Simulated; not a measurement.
## C (Fd-3m):V_C, thermodynamic levels from a 128-atom cell

Aim: at which Fermi levels does V_C in C (Fd-3m) change its charge? The model is a cell of 128 host atoms with 1 C taken out.

Program: an electronic-structure code. Level of theory: place-levels on PBEsol runs: charge-transition levels and formation energies with image-charge correction and potential alignment at the atomic sites; PAW set soft_1. Results are calculated unless marked as measured.

Experimental background.

“Enhanced Electron Emission Performance and Air‐Surface Stability in ScO‐Terminated Diamond for Thermionic Energy Converters” (2024, pmc:11600692) quotes from earlier work for C, diamond (bulk crystal): band gap (experimental band gap used as input) 5.47 eV [Literature experimental gap used as input, no source or temperature given; indirect gap …].

**1. The starting structure**

The cell holds 127 atoms: 127 C. Its edges and angles: a = 10.052 Å, b = 10.052 Å, c = 10.052 Å, α = 60.0°, β = 60.0°, γ = 60.0°. It derives from C (space group Fd-3m). Nearest the centre at fractional (0.500, 0.500, 0.500): C85 at 1.54 Å, C54 at 1.54 Å, C78 at 1.54 Å, C84 at 1.54 Å, C77 at 2.51 Å, C53 at 2.51 Å, C55 at 2.51 Å, C83 at 2.51 Å.

Screening for the image-charge correction: ε∞ = 5.87, ε0 = 5.87, from a response run on this crystal (DFPT, PBEsol) at that run's own cell.

The cell's shortest repeat is 10.1 Å.

**2. The runs of each charge state**

Levels follow from differences of total energies between charge states, each relaxed by itself.

Each atom starts 0.05 Å or so off its site in a random direction: a symmetric start keeps its symmetry, and would miss off-centre moves and Jahn–Teller distortions. Forces are taken at one point at (¼, ¼, ¼). The cell holds 2 electrons more than the neutral one, with a uniform background that keeps it neutral on the whole.

The sampling was tested on the host first: at the k-points planned (1x1x1 shifted 0.25 0.25 0.25) its energy lies 0.034 eV an atom from the dense-mesh value, so the final energies take a denser sampling.

One state's input; the others differ in charge, spin, start and seed, and in occupations where the table says so.

The input, qm2.relax/input.yaml:

```yaml
crystal:
  lattice:
    - [0.0, 1.77688093, 1.77688093]
    - [1.77688093, 0.0, 1.77688093]
    - [1.77688093, 1.77688093, 0.0]
  atoms:
    - { symbol: C, position: [0.0, 0.0, 0.0] }
    - { symbol: C, position: [0.25, 0.25, 0.25] }
  supercell: [4, 4, 4]
  defects: [{ vacancy: 84 }]
total_charge: -2
basis:
  ecutwfc: 420
  xc_grid: 2
hamiltonian:
  xc: pbesol
  pseudopotentials: { kind: paw, paw: { folder: soft_1 }, xc_functional: pbe }
kpoints:
  mp_grid: { grid: [1, 1, 1], shift: [0.25, 0.25, 0.25] }
scf:
  occupations: { method: fixed }
  max_iter: 100
output:
  forces: true
  charged_corrections: { epsilon: 5.87, static_epsilon: 5.87 }
relax:
  f_tol: 0.02
  max_steps: 80
  random_displacement: { amplitude: 0.05, seed: 2440 }
checkpoint:
  write: "../qm2.relax.run"
  compress: false
  write_wavefunctions: true
  write_every: 100000
```

Launch:

```
$ dft run input.yaml --threads 8 --pin off --max-ram 15073MiB --backend cpu --events-out ev --progress --plain --runs-dir out
```

Defect states can disperse in a cell of this size, so the energy is taken again at a 2×2×2 shifted mesh, on the relaxed structure.

The run of this state that the levels use, under PBEsol:

The input, qm2.point/input.yaml:

```yaml
crystal:
  checkpoint: "../qm2.relax.run"
  host: checkpoint
total_charge: -2
basis:
  ecutwfc: 420
  xc_grid: 2
hamiltonian:
  xc: pbesol
  pseudopotentials: { kind: paw, paw: { folder: soft_1 }, xc_functional: pbe }
kpoints:
  mp_grid: { grid: [2, 2, 2], shift: [0.5, 0.5, 0.5] }
scf:
  occupations: { method: fermi_dirac, width: 0.01 }
  max_iter: 100
output:
  forces: true
  eigenvalues: true
  charged_corrections:
    epsilon: 5.87
    static_epsilon: 5.87
    defect_position: [0.5, 0.5, 0.5]
  eigenstates: { localisation: true }
  populations: true
  band_densities: [{ bands: [v1, v1] }, { bands: [c1, c1] }]
  write_density: true
  write_potential: true
  volumetric_format: npy
checkpoint:
  read: "../qm2.relax.run"
  write: "../qm2.point.run"
  compress: false
  write_wavefunctions: false
  write_every: 100000
```

Relaxations under PBEsol at one point at (¼, ¼, ¼); times on 8 threads of Arm Neoverse N1, shared host:

```
charge  moment (μB)  occupations    outcome  steps  largest displacement against the far atoms (Å)     time
    −2            0        fixed  converged      6                                            0.11  1.9 min
    −2            2        fixed  converged      6                                            0.12  4.1 min
    −1            1        fixed  converged      6                                            0.13  3.9 min
     0            0        fixed  converged      7                                            0.13    2 min
     0            2        fixed  converged      8                                            0.13  5.5 min
    +1            1        fixed  converged      7                                            0.15  4.8 min
    +2            0        fixed  converged      6                                            0.16  1.7 min
    +2            2        fixed  converged     13                                            0.15  9.1 min
    −1            3        fixed  converged      6                                            0.11  2.9 min
    +1            3        fixed  converged     11                                            0.14  6.5 min
```

Single points under PBEsol at a 2×2×2 shifted mesh; times on 8 threads of Arm Neoverse N1, shared host:

```
charge  moment (μB)  occupations    outcome     time
    −2            0  fermi-dirac  converged  2.1 min
    −2            2  fermi-dirac  converged  4.8 min
    −1            1  fermi-dirac  converged  4.4 min
     0            0  fermi-dirac  converged     83 s
     0            2  fermi-dirac  converged  4.8 min
    +1            1  fermi-dirac  converged  5.4 min
    +2            0  fermi-dirac  converged    100 s
    +2            2  fermi-dirac  converged  5.6 min
    −1            3  fermi-dirac  converged     94 s
    +1            3  fermi-dirac  converged  4.7 min
```

Distances (Å) from the ideal centre to the nearest atoms after relaxation with PBEsol:

```
charge  moment (μB)      1.      2.      3.      4.      5.      6.
    −2            0  C 1.63  C 1.63  C 1.63  C 1.63  C 2.47  C 2.47
    −2            2  C 1.63  C 1.64  C 1.64  C 1.66  C 2.48  C 2.48
    −1            1  C 1.63  C 1.64  C 1.64  C 1.67  C 2.49  C 2.49
    −1            3  C 1.64  C 1.65  C 1.65  C 1.65  C 2.50  C 2.50
     0            0  C 1.62  C 1.64  C 1.65  C 1.65  C 2.45  C 2.45
     0            2  C 1.63  C 1.66  C 1.66  C 1.67  C 2.48  C 2.48
    +1            1  C 1.67  C 1.67  C 1.67  C 1.68  C 2.48  C 2.48
    +1            3  C 1.62  C 1.66  C 1.66  C 1.67  C 2.47  C 2.47
    +2            0  C 1.69  C 1.69  C 1.69  C 1.70  C 2.49  C 2.49
    +2            2  C 1.67  C 1.67  C 1.67  C 1.68  C 2.48  C 2.48
```

**3. Placing the levels, PBEsol**

A charged cell interacts with its images and the background, and its potential has another zero than the host's. place-levels removes the first by a point-charge model, screened by the static dielectric constant since the ions have relaxed around the charge, and the second by comparing potentials at atoms far from the defect.

The host is a run of the defect-free crystal in the same cutoffs, grids and k-points, so that basis and sampling errors cancel in part in the differences. The host is run in a cell of 2 atoms on a matching mesh. Its band edges are searched through the zone by a band path, so the gap is smaller than, or equal to, that on the mesh. Chemical potentials are energies per atom of C (diamond), run with the same functional and cutoff. Carbon is taken as diamond, which semilocal functionals can put about 0.1 eV an atom over graphite.

The input, levels.point.yaml:

```yaml
host:
  run: host.point.run
states: [qm2.point.run, qm2_M2.point.run, qm1_M1.point.run, q0.point.run, q0_M2.point.run, qp1_M1.point.run, qp2.point.run, qp2_M2.point.run, qm1_M3.point.run, qp1_M3.point.run]
geometry_from:
  qm2.point.run: qm2.relax.run
  qm2_M2.point.run: qm2_M2.relax.run
  qm1_M1.point.run: qm1_M1.relax.run
  q0.point.run: q0.relax.run
  q0_M2.point.run: q0_M2.relax.run
  qp1_M1.point.run: qp1_M1.relax.run
  qp2.point.run: qp2.relax.run
  qp2_M2.point.run: qp2_M2.relax.run
  qm1_M3.point.run: qm1_M3.relax.run
  qp1_M3.point.run: qp1_M3.relax.run
  host.point.run: host.relax.run
chemical_potentials:
  C:
    energy: -246.668769
    dataset: "<sha256 of the dataset>"
epsilon: 5.87
static_epsilon: 5.87
vertical:
  - { from: qm2.point.run, to: qm2.point_neutral.run }
  - { from: qm2_M2.point.run, to: qm2_M2.point_neutral.run }
  - { from: qm1_M1.point.run, to: qm1_M1.point_neutral.run }
  - { from: qp1_M1.point.run, to: qp1_M1.point_neutral.run }
  - { from: qp2.point.run, to: qp2.point_neutral.run }
  - { from: qp2_M2.point.run, to: qp2_M2.point_neutral.run }
  - { from: qm1_M3.point.run, to: qm1_M3.point_neutral.run }
  - { from: qp1_M3.point.run, to: qp1_M3.point_neutral.run }
```

Launch:

```
$ dft place-levels levels.point.yaml -- --threads 8 --pin off --max-ram 15073MiB
```

Numbers of over 12 decimals in the logs are rounded to 6 here.

Log:

```text
[... repeated set-up lines and file paths are left out, and long positions are rounded to six places ...]
(+2/+1) 0.000 eV above the valence edge (-0.338 eV without the band-filling correction), 4.020 eV under the conduction edge
(+1/0) 0.771 eV above the valence edge, 3.249 eV under the conduction edge
(0/-1) 1.773 eV above the valence edge, 2.246 eV under the conduction edge
(-1/-2) 3.676 eV above the valence edge, 0.344 eV under the conduction edge
formation energy of charge +2: +5.974 eV with the Fermi level at the valence edge
formation energy of charge +1: +5.974 eV with the Fermi level at the valence edge
formation energy of charge 0: +6.745 eV with the Fermi level at the valence edge
formation energy of charge -1: +8.518 eV with the Fermi level at the valence edge
formation energy of charge -2: +12.194 eV with the Fermi level at the valence edge
vertical -2 to 0: no energy, since no alignment is typed
  the change from vertical[0].from (qm2.point.run) to vertical[0].to (qm2.point_neutral.run): by its potential at epsilon 5.87 it stands at 0.532 0.521 0.521, with an rms radius of about 2.2 Å (1.2 1.3 1.3 Å across the planes of the cell's vectors); [...]
vertical -2 to 0: no energy, since no alignment is typed
  the change from vertical[1].from (qm2_M2.point.run) to vertical[1].to (qm2_M2.point_neutral.run): by its potential at epsilon 5.87 it stands at 0.528 0.527 0.526, with an rms radius of about 2.2 Å (1.3 1.3 1.3 Å across the planes of the cell's vectors); [...]
vertical -1 to 0: no energy, since no alignment is typed
  the change from vertical[2].from (qm1_M1.point.run) to vertical[2].to (qm1_M1.point_neutral.run): by its potential at epsilon 5.87 it stands at 0.554 0.522 0.521, with an rms radius of about 2.3 Å (1.2 1.4 1.4 Å across the planes of the cell's vectors); [...]
vertical +1 to 0: no energy, since no alignment is typed
  the change from vertical[3].from (qp1_M1.point.run) to vertical[3].to (qp1_M1.point_neutral.run): by its potential at epsilon 5.87 it stands at 0.532 0.532 0.533, with an rms radius of about 2.4 Å (1.4 1.4 1.4 Å across the planes of the cell's vectors); [...]
vertical +2 to 0: no energy, since no alignment is typed
  the change from vertical[4].from (qp2.point.run) to vertical[4].to (qp2.point_neutral.run): by its potential at epsilon 5.87 it stands at 0.538 0.538 0.538, with an rms radius of about 2.5 Å (1.4 1.4 1.4 Å across the planes of the cell's vectors); [...]
vertical +2 to 0: no energy, since no alignment is typed
  the change from vertical[5].from (qp2_M2.point.run) to vertical[5].to (qp2_M2.point_neutral.run): by its potential at epsilon 5.87 it stands at 0.525 0.520 0.520, with an rms radius of about 3.7 Å (2.1 2.2 2.2 Å across the planes of the cell's vectors); [...]
vertical -1 to 0: no energy, since no alignment is typed
  the change from vertical[6].from (qm1_M3.point.run) to vertical[6].to (qm1_M3.point_neutral.run): by its potential at epsilon 5.87 it stands at 0.532 0.531 0.531, with an rms radius of about 2.4 Å (1.4 1.4 1.4 Å across the planes of the cell's vectors); [...]
vertical +1 to 0: no energy, since no alignment is typed
  the change from vertical[7].from (qp1_M3.point.run) to vertical[7].to (qp1_M3.point_neutral.run): by its potential at epsilon 5.87 it stands at 0.223 0.165 0.223, with an rms radius of about 5.3 Å (3.3 2.5 3.3 Å across the planes of the cell's vectors); [...]
  edges by pbesol, gap 4.020 eV; the host is sampled to repeats of 20.10 Å
  the defect's cells are sampled to repeats of 20.10 Å, like sampling
  charge +2: -31347.6891 eV with its correction of +0.917 eV, at epsilon 5.87, aligned at sites: -0.3329 eV, mean over 41 atomic sites at or beyond 5.03 Å from the defect at [0.5000, 0.5000, 0.5000], with +0.000000 for the charge's moments and without [...]
  charge +1: -31334.4933 eV with its correction of +0.136 eV, at epsilon 5.87, aligned at sites: -0.2595 eV, mean over 41 atomic sites at or beyond 5.03 Å from the defect at [0.5000, 0.5000, 0.5000], with +0.000000 for the charge's moments and without [...]
  charge 0: +0.000 eV for its dipole among its images, +0.000 omitted
  states[4] (q0_M2.point.run): levels filled in part (TS 0.003 eV): its energy is of no whole electron's
  charge -1: -31304.8812 eV with its correction of +0.539 eV, at epsilon 5.87, aligned at sites: -0.1438 eV, mean over 41 atomic sites at or beyond 5.03 Å from the defect at [0.5000, 0.5000, 0.5000], with +0.000000 for the charge's moments and without [...]
  charge -2: -31287.6716 eV with its correction of +1.788 eV, at epsilon 5.87, aligned at sites: -0.1028 eV, mean over 41 atomic sites at or beyond 5.03 Å from the defect at [0.5000, 0.5000, 0.5000], with +0.000000 for the charge's moments and without [...]
  charge +2: states[7] (qp2_M2.point.run) stands 0.944 eV higher, with a moment of 2.00 μB against 0.00
  charge +1: states[9] (qp1_M3.point.run) stands 1.502 eV higher, with a moment of 3.00 μB against 1.00
  states[9] (qp1_M3.point.run): levels filled in part (TS 0.005 eV): its energy is of no whole electron's
  charge 0: states[3] (q0.point.run) stands 0.157 eV higher, with a moment of 0.00 μB against 2.00
  charge -1: states[2] (qm1_M1.point.run) stands 0.177 eV higher, with a moment of 1.00 μB against 3.00
  charge -2: states[0] (qm2.point.run) stands 0.267 eV higher, with a moment of 0.00 μB against 2.00
  states[0] (qm2.point.run): levels filled in part (TS 0.003 eV): its energy is of no whole electron's
  of states[6] (qp2.point.run): it parts from the run at its places by a charge that spreads by about 1.4 Å along one vector (1.4 Å or more is wide), by its potential at epsilon 5.87, taken for that of held ions (one typed too small widens it), where the cell [...]
  of states[1] (qm2_M2.point.run): it parts from the run that its charge is read beside by 2 carriers, of which the mean alone is read, by its potential at epsilon 5.87, taken for that of held ions (one typed too small widens it): that is narrow, but one of [...]
  of states[7] (qp2_M2.point.run): it parts from the run at its places by a charge that spreads by about 2.2 Å along one vector (1.4 Å or more is wide), by its potential at epsilon 5.87, taken for that of held ions (one typed too small widens it), where the [...]
  of states[9] (qp1_M3.point.run): it parts from the run at its places by a charge that spreads by about 3.3 Å along one vector (1.4 Å or more is wide), by its potential at epsilon 5.87, taken for that of held ions (one typed too small widens it), where the [...]
  of states[0] (qm2.point.run): it parts from the run that its charge is read beside by 2 carriers, of which the mean alone is read, by its potential at epsilon 5.87, taken for that of held ions (one typed too small widens it): that is narrow, but one of them [...]
  vertical[0].from (qm2.point.run): levels filled in part (TS 0.003 eV): its energy is of no whole electron's
  of vertical[0].from (qm2.point.run): it parts from the run that its charge is read beside by 2 carriers, of which the mean alone is read, by its potential at epsilon 5.87, taken for that of held ions (one typed too small widens it): that is narrow, but one [...]
  vertical[0].to (qm2.point_neutral.run): levels filled in part (TS 0.003 eV): its energy is of no whole electron's
  of vertical[1].from (qm2_M2.point.run): it parts from the run that its charge is read beside by 2 carriers, of which the mean alone is read, by its potential at epsilon 5.87, taken for that of held ions (one typed too small widens it): that is narrow, but [...]
  of vertical[4].from (qp2.point.run): it parts from the run at its places by a charge that spreads by about 1.4 Å along one vector (1.4 Å or more is wide), by its potential at epsilon 5.87, taken for that of held ions (one typed too small widens it), where [...]
  of vertical[5].from (qp2_M2.point.run): its moments are held at its close (magnetization.spin_locking), by a field of 0.717 eV a Bohr magneton, and its energy and levels are of the state that this holds: a run that lets them go can end lower; [...]
  vertical[7].from (qp1_M3.point.run): levels filled in part (TS 0.005 eV): its energy is of no whole electron's
  of vertical[7].from (qp1_M3.point.run): its moments are held at its close (magnetization.spin_locking), by a field of 0.928 eV a Bohr magneton, and its energy and levels are of the state that this holds: a run that lets them go can end lower; [...]
```

The job ended after 3.4 s (8 threads of Arm Neoverse N1, shared host).

(Continued in part 2 of 2.)

[Logs are printed without paths, hosts, clocks, repeated set-up lines and the standing remarks that a program may print on its own settings, such as how far it seeks lower states.]

[Hosts, paths, dates, database ids (printed as entryN), source tags and the programs' standing remarks are cut or masked in the printed files.]

[Where a table of states has a column of steps, it counts the stored structures, which are thinned; the runs took as many ionic steps or more.]

[A defect's name tells the site on which it was built; relaxed atoms can leave that site.]

[For some hosts the program warned that the k-mesh of the response run may be too coarse for force constants and the static dielectric constant; such warnings are not shown here.]
